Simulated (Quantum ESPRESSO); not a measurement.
# SmSn3: parallel and opposed starts

Wanted: the moments of SmSn3 and the energy of each order that was tried.

Main program and level: Quantum ESPRESSO 7.5; PBE with U = 4.8 eV on Sm f (atomic projectors); plane waves with SSSP 1.3 efficiency PBE potentials, no spin-orbit coupling.

### Step 1. Set-up

Symmetry: Pm-3m, No. 221, cubic system. Conventional cell: a = 4.677 Å, b = 4.677 Å, c = 4.677 Å, α = 90.00°, β = 90.00°, γ = 90.00°. Sm has 12 Sn at 3.31 Å nearest. Sn has 4 Sm at 3.31 Å and 8 Sn at 3.31 Å nearest. Farther neighbours are not listed.

Coordinates:

```cif
data_structure
_symmetry_space_group_name_H-M 'Pm-3m'
_symmetry_Int_Tables_number 221
_cell_length_a 4.6770
_cell_length_b 4.6770
_cell_length_c 4.6770
_cell_angle_alpha 90.000
_cell_angle_beta 90.000
_cell_angle_gamma 90.000
_cell_volume 102.31
loop_
_atom_site_label
_atom_site_type_symbol
_atom_site_symmetry_multiplicity
_atom_site_Wyckoff_symbol
_atom_site_fract_x
_atom_site_fract_y
_atom_site_fract_z
_atom_site_occupancy
Sm1 Sm 1 a 0.00000 0.00000 0.00000 1
Sn1 Sn 3 c 0.00000 0.50000 0.50000 1
```

The cell comes from the Crystallography Open Database.

### Step 2. Run 1, typed as ferro +

The signs are those of the starting moments on the seeded atoms, the atoms that are given a moment.

pw.in reads:

```
&CONTROL
  calculation = 'scf'
  prefix = 'pwscf'
  outdir = './tmp'
  pseudo_dir = './pseudo'
  disk_io = 'nowf'
/
&SYSTEM
  ibrav = 0
  nat = 4
  ntyp = 2
  ecutwfc = 60
  ecutrho = 480
  nbnd = 41
  occupations = 'smearing'
  smearing = 'fd'
  degauss = 0.00367493
  nspin = 2
  starting_magnetization(1) = 0.3125
  starting_magnetization(2) = 0
/
&ELECTRONS
  conv_thr = 8d-09
  electron_maxstep = 150
  mixing_beta = 0.3
/
ATOMIC_SPECIES
Sm    150.3600 Sm.paw.z_16.atompaw.wentzcovitch.v1.2.upf
Sn    118.7100 Sn_pbe_v1.uspp.F.UPF
CELL_PARAMETERS bohr
   8.8382490849    0.0000000000    0.0000000000
   0.0000000000    8.8382490849    0.0000000000
   0.0000000000    0.0000000000    8.8382490849
ATOMIC_POSITIONS crystal
Sm      0.0000000000    0.0000000000    0.0000000000
Sn      0.0000000000    0.5000000000    0.5000000000
Sn      0.5000000000    0.0000000000    0.5000000000
Sn      0.5000000000    0.5000000000    0.0000000000
K_POINTS automatic
6 6 6 0 0 0
HUBBARD {atomic}
U Sm-4f 4.8000
```

On the command line:

```bash
$ OMP_NUM_THREADS=1 mpirun -n 4 pw.x -nk 4 -in pw.in > pw.out
```

Log:

```text
Program PWSCF v.7.5 starts

     file Sm.paw.z_16.atompaw.wentzcovitch.v1.2.upf: wavefunction(s)  6S 0P 5D 0D 4F 0F renormalized
     Message from routine setup:
     using ibrav=0 with symmetry is DISCOURAGED, use correct ibrav instead

     K-points division:     npool     =       4
     Subspace diagonalization in iterative solution of the eigenvalue problem:

     G-vector sticks info
     --------------------
     sticks:   dense  smooth     PW     G-vecs:    dense   smooth      PW
     Sum        2981    1481    437               122465    43387    6859

     Using Slab Decomposition

     bravais-lattice index     =            0
     lattice parameter (alat)  =       8.8382  a.u.
     unit-cell volume          =     690.3967 (a.u.)^3
     number of atoms/cell      =            4
     number of atomic types    =            2
     number of electrons       =        58.00
     number of Kohn-Sham states=           41
     kinetic-energy cutoff     =      60.0000  Ry
     charge density cutoff     =     480.0000  Ry
     scf convergence threshold =      8.0E-09
     mixing beta               =       0.3000
     number of iterations used =            8  plain     mixing
     Exchange-correlation= SLA  PW   PBE  PBE
                           (   1   4   3   4   0   0   0)
     Hubbard projectors: atomic
     Hubbard parameters of DFT+U (Dudarev formulation) in eV:
     U(Sm-4f) =  4.8000

     Internal variables: lda_plus_u =T, lda_plus_u_kind = 0

     Internal variables: orbital_resolved =F, hub_pot_fix =F, apply_U = F

     celldm(1)=   8.838249  celldm(2)=   0.000000  celldm(3)=   0.000000
     celldm(4)=   0.000000  celldm(5)=   0.000000  celldm(6)=   0.000000

     crystal axes: (cart. coord. in units of alat)
               a(1) = (   1.000000   0.000000   0.000000 )
               a(2) = (   0.000000   1.000000   0.000000 )
               a(3) = (   0.000000   0.000000   1.000000 )

     reciprocal axes: (cart. coord. in units 2 pi/alat)
               b(1) = (  1.000000  0.000000  0.000000 )
               b(2) = (  0.000000  1.000000  0.000000 )
               b(3) = (  0.000000  0.000000  1.000000 )

     PseudoPot. # 1 for Sm read from file:
     Sm.paw.z_16.atompaw.wentzcovitch.v1.2.upf
     Pseudo is Projector augmented-wave + core cor, Zval = 16.0
     Generated using ATOMPAW code
     Shape of augmentation charge: BESSEL
     Using radial grid of 1107 points,  8 beta functions with:
                l(1) =   0
                l(2) =   0
                l(3) =   1
                l(4) =   1
                l(5) =   2
                l(6) =   2
                l(7) =   3
                l(8) =   3
     Q(r) pseudized with 0 coefficients

     PseudoPot. # 2 for Sn read from file:
     Sn_pbe_v1.uspp.F.UPF
     Pseudo is Ultrasoft + core correction, Zval = 14.0
     Generated by new atomic code, or converted to UPF format
     Using radial grid of  891 points,  6 beta functions with:
                l(1) =   0
                l(2) =   0
                l(3) =   1
                l(4) =   1
                l(5) =   2
                l(6) =   2
     Q(r) pseudized with  6 coefficients,  rinner =    1.200   1.200   1.200
                                                       1.200   1.200

     atomic species   valence    mass     pseudopotential
     Sm               16.00   150.36000     Sm( 1.00)
     Sn               14.00   118.71000     Sn( 1.00)

     Starting magnetic structure
     atomic species   magnetization
     Sm              0.312
     Sn              0.000

     48 Sym. Ops., with inversion, found

   Cartesian axes

     site n.     atom                  positions (alat units)
         1        Sm     tau(   1) = (   0.0000000   0.0000000   0.0000000  )
         2        Sn     tau(   2) = (   0.0000000   0.5000000   0.5000000  )
         3        Sn     tau(   3) = (   0.5000000   0.0000000   0.5000000  )
         4        Sn     tau(   4) = (   0.5000000   0.5000000   0.0000000  )

     number of k points=    20  Fermi-Dirac smearing, width (Ry)=  0.0037
                       cart. coord. in units 2pi/alat
        k(    1) = (   0.0000000   0.0000000   0.0000000), wk =   0.0046296
        k(    2) = (   0.0000000   0.0000000   0.1666667), wk =   0.0277778
        k(    3) = (   0.0000000   0.0000000   0.3333333), wk =   0.0277778
        k(    4) = (   0.0000000   0.0000000  -0.5000000), wk =   0.0138889
        k(    5) = (   0.0000000   0.1666667   0.1666667), wk =   0.0555556
        [... 15 further k-points ...]

     Dense  grid:   122465 G-vectors     FFT dimensions: (  64,  64,  64)

     Smooth grid:    43387 G-vectors     FFT dimensions: (  45,  45,  45)

     Generating pointlists ...
     new r_m :   0.2917 (alat units)  2.5780 (a.u.) for type    1
     new r_m :   0.2917 (alat units)  2.5780 (a.u.) for type    2

     Initial potential from superposition of free atoms

     starting charge      54.9943, renormalised to      58.0000

     STARTING HUBBARD OCCUPATIONS:

     =================== HUBBARD OCCUPATIONS ===================
     ------------------------ ATOM    1 ------------------------
     Tr[ns(  1)] (up, down, total) =   5.00000  0.00000  5.00000
     Atomic magnetic moment for atom   1 =   5.00000
     [... lines left out ...]
     Number of occupied Hubbard levels =    5.0000

     Atomic wfc used for Hubbard projectors are NOT orthogonalized

     Starting wfcs are   59 randomized atomic wfcs
     Checking if some PAW data can be deallocated...

     Self-consistent Calculation

     iteration #  1     ecut=    60.00 Ry     beta= 0.30
     Davidson diagonalization with overlap
     ethr =  1.00E-02,  avg # of iterations =  3.7

     =================== HUBBARD OCCUPATIONS ===================
     ------------------------ ATOM    1 ------------------------
     Tr[ns(  1)] (up, down, total) =   2.86022  0.03930  2.89952
     Atomic magnetic moment for atom   1 =   2.82092
     [... lines left out ...]
     Number of occupied Hubbard levels =    2.8995

     total energy              =   -1091.12166406 Ry
     estimated scf accuracy    <       7.25389459 Ry

     total magnetization       =     3.10 Bohr mag/cell
     absolute magnetization    =     3.43 Bohr mag/cell

     iteration #  2     ecut=    60.00 Ry     beta= 0.30
     Davidson diagonalization with overlap
     ethr =  1.00E-02,  avg # of iterations =  2.5

     total energy              =   -1089.51268134 Ry
     estimated scf accuracy    <      59.59599007 Ry

     total magnetization       =     0.11 Bohr mag/cell
     absolute magnetization    =     0.22 Bohr mag/cell

     iteration #  3     ecut=    60.00 Ry     beta= 0.30
     Davidson diagonalization with overlap
     ethr =  1.00E-02,  avg # of iterations =  2.1

     total energy              =   -1093.70948642 Ry
     estimated scf accuracy    <       1.16873316 Ry

     total magnetization       =     4.68 Bohr mag/cell
     absolute magnetization    =     4.83 Bohr mag/cell

     [... further iterations left out ...]

     iteration # 21     ecut=    60.00 Ry     beta= 0.30
     Davidson diagonalization with overlap
     ethr =  7.12E-07,  avg # of iterations =  2.6

     total energy              =   -1094.12437952 Ry
     estimated scf accuracy    <       0.00000332 Ry

     total magnetization       =     5.92 Bohr mag/cell
     absolute magnetization    =     6.01 Bohr mag/cell

     iteration # 22     ecut=    60.00 Ry     beta= 0.30
     Davidson diagonalization with overlap
     ethr =  5.72E-09,  avg # of iterations =  3.7

     total energy              =   -1094.12438118 Ry
     estimated scf accuracy    <       0.00000392 Ry

     total magnetization       =     5.92 Bohr mag/cell
     absolute magnetization    =     6.01 Bohr mag/cell

     iteration # 23     ecut=    60.00 Ry     beta= 0.30
     Davidson diagonalization with overlap
     ethr =  5.72E-09,  avg # of iterations =  1.5

     total energy              =   -1094.12438099 Ry
     estimated scf accuracy    <       0.00000113 Ry

     total magnetization       =     5.92 Bohr mag/cell
     absolute magnetization    =     6.01 Bohr mag/cell

     iteration # 24     ecut=    60.00 Ry     beta= 0.30
     Davidson diagonalization with overlap
     ethr =  1.94E-09,  avg # of iterations =  2.5

     Magnetic moment per site  (integrated on atomic sphere of radius R)
     atom   1 (R=0.292)  charge= 14.2813  magn=  5.7964
     atom   2 (R=0.292)  charge= 12.7193  magn= -0.0032
     atom   3 (R=0.292)  charge= 12.7193  magn= -0.0032
     atom   4 (R=0.292)  charge= 12.7193  magn= -0.0032

     End of self-consistent calculation

     =================== HUBBARD OCCUPATIONS ===================
     ------------------------ ATOM    1 ------------------------
     Tr[ns(  1)] (up, down, total) =   5.82857  0.01855  5.84711
     Atomic magnetic moment for atom   1 =   5.81002
     [... lines left out ...]
     Number of occupied Hubbard levels =    5.8471

     [... lines left out ...]
     the Fermi energy is    12.8385 ev

!    total energy              =   -1094.12438115 Ry
     estimated scf accuracy    <          5.9E-09 Ry
     smearing contrib. (-TS)   =      -0.00103889 Ry
     internal energy E=F+TS    =   -1094.12334226 Ry

     The total energy is F=E-TS. E is the sum of the following terms:
     one-electron contribution =    -190.80739726 Ry
     hartree contribution      =     144.39939717 Ry
     xc contribution           =    -161.92781106 Ry
     ewald contribution        =    -437.03603452 Ry
     Hubbard energy            =       0.03365448 Ry
     one-center paw contrib.   =    -448.78515106 Ry

     total magnetization       =     5.92 Bohr mag/cell
     absolute magnetization    =     6.01 Bohr mag/cell

     convergence has been achieved in  24 iterations

=------------------------------------------------------------------------------=
   JOB DONE.
=------------------------------------------------------------------------------=
```

Elapsed: 99 s, on 4 MPI ranks of Intel Xeon 6975P-C (Granite Rapids), shared host; peak memory 1.8 GiB; 6.5 min of CPU time.

Spin moment in the atom's sphere by atom:

| atom | spin moment in the atom's sphere (μB) |
| --- | --- |
| Sm1 | 5.80 |
| Sn2 | 0.00 |
| Sn3 | 0.00 |
| Sn4 | 0.00 |

This step gave:

- smearing term TS: 0.01413 eV
- magnetization: 5.924 μB
- absolute magnetization: 6.013 μB
- final state: ferromagnetic

Spin density in the ac plane at fractional y = 0.000, with atoms of Sm and Sn within 0.2 Å of it.

Values in e/Å³, 14 rows by 14 columns, each cell a mean:
```
5.8 3.3 0.8 0.1 0.0 0.0 0.0 0.0 0.0 0.0 0.0 0.3 2.0 4.9
2.4 1.2 0.3 0.0 0.0 0.0 0.0 0.0 0.0 0.0 0.0 0.1 0.7 2.0
0.4 0.2 0.1 0.0 0.0 0.0 0.0 0.0 0.0 0.0 0.0 0.0 0.1 0.3
0.0 0.0 0.0 0.0 0.0 0.0 0.0 0.0 0.0 0.0 0.0 0.0 0.0 0.0
0.0 0.0 0.0 0.0 0.0 0.0 0.0 0.0 0.0 0.0 0.0 0.0 0.0 0.0
0.0 0.0 0.0 0.0 0.0 0.0 0.0 0.0 0.0 0.0 0.0 0.0 0.0 0.0
0.0 0.0 0.0 0.0 0.0 0.0 0.0 0.0 0.0 0.0 0.0 0.0 0.0 0.0
0.0 0.0 0.0 0.0 0.0 0.0 0.0 0.0 0.0 0.0 0.0 0.0 0.0 0.0
0.0 0.0 0.0 0.0 0.0 0.0 0.0 0.0 0.0 0.0 0.0 0.0 0.0 0.0
0.0 0.0 0.0 0.0 0.0 0.0 0.0 0.0 0.0 0.0 0.0 0.0 0.0 0.0
0.1 0.1 0.0 0.0 0.0 0.0 0.0 0.0 0.0 0.0 0.0 0.0 0.0 0.1
1.0 0.5 0.1 0.0 0.0 0.0 0.0 0.0 0.0 0.0 0.0 0.1 0.3 0.8
3.9 2.1 0.5 0.1 0.0 0.0 0.0 0.0 0.0 0.0 0.0 0.2 1.2 3.3
6.9 3.9 1.0 0.1 0.0 0.0 0.0 0.0 0.0 0.0 0.0 0.4 2.4 5.8
```
Columns run along a (4.7 Å), rows up along c (4.7 Å). Atoms in or near the plane, at fractional coordinates: Sm at (0.00, 0.00), Sn at (0.50, 0.50).

Valence density in the ac plane at fractional y = 0.000, with atoms of Sm and Sn within 0.2 Å of it. It is the smooth field of the valence electrons, not physical close to the nuclei.

Ten even steps from '0' (0.1 e/Å³) to '9' (9.2 e/Å³), each cell a mean:
```
85200000000147
43100000000024
10000000000001
00000000000000
00000011000000
00000267400000
00000499710000
00000399610000
00000134200000
00000000000000
00000000000000
21000000000012
64100000000035
96200000000148
```
Columns run along a (4.7 Å), rows up along c (4.7 Å). Atoms in or near the plane, at fractional coordinates: Sm at (0.00, 0.00), Sn at (0.50, 0.50).

[end of part 1 of 3]

[Logs and program files are shortened in this print: banners, set-up blocks, solver, clock and traceback lines can be left out without a mark of their own.]

[Logs are printed without paths, hosts, clocks, repeated set-up lines and the standing remarks that a program may print on its own settings, such as how far it seeks lower states.]

[Hosts, paths, dates, database ids (printed as entryN), source tags and the programs' standing remarks are cut or masked in the printed files.]

[Where a cell is said to come from a database of computed structures, the database is the Materials Project.]
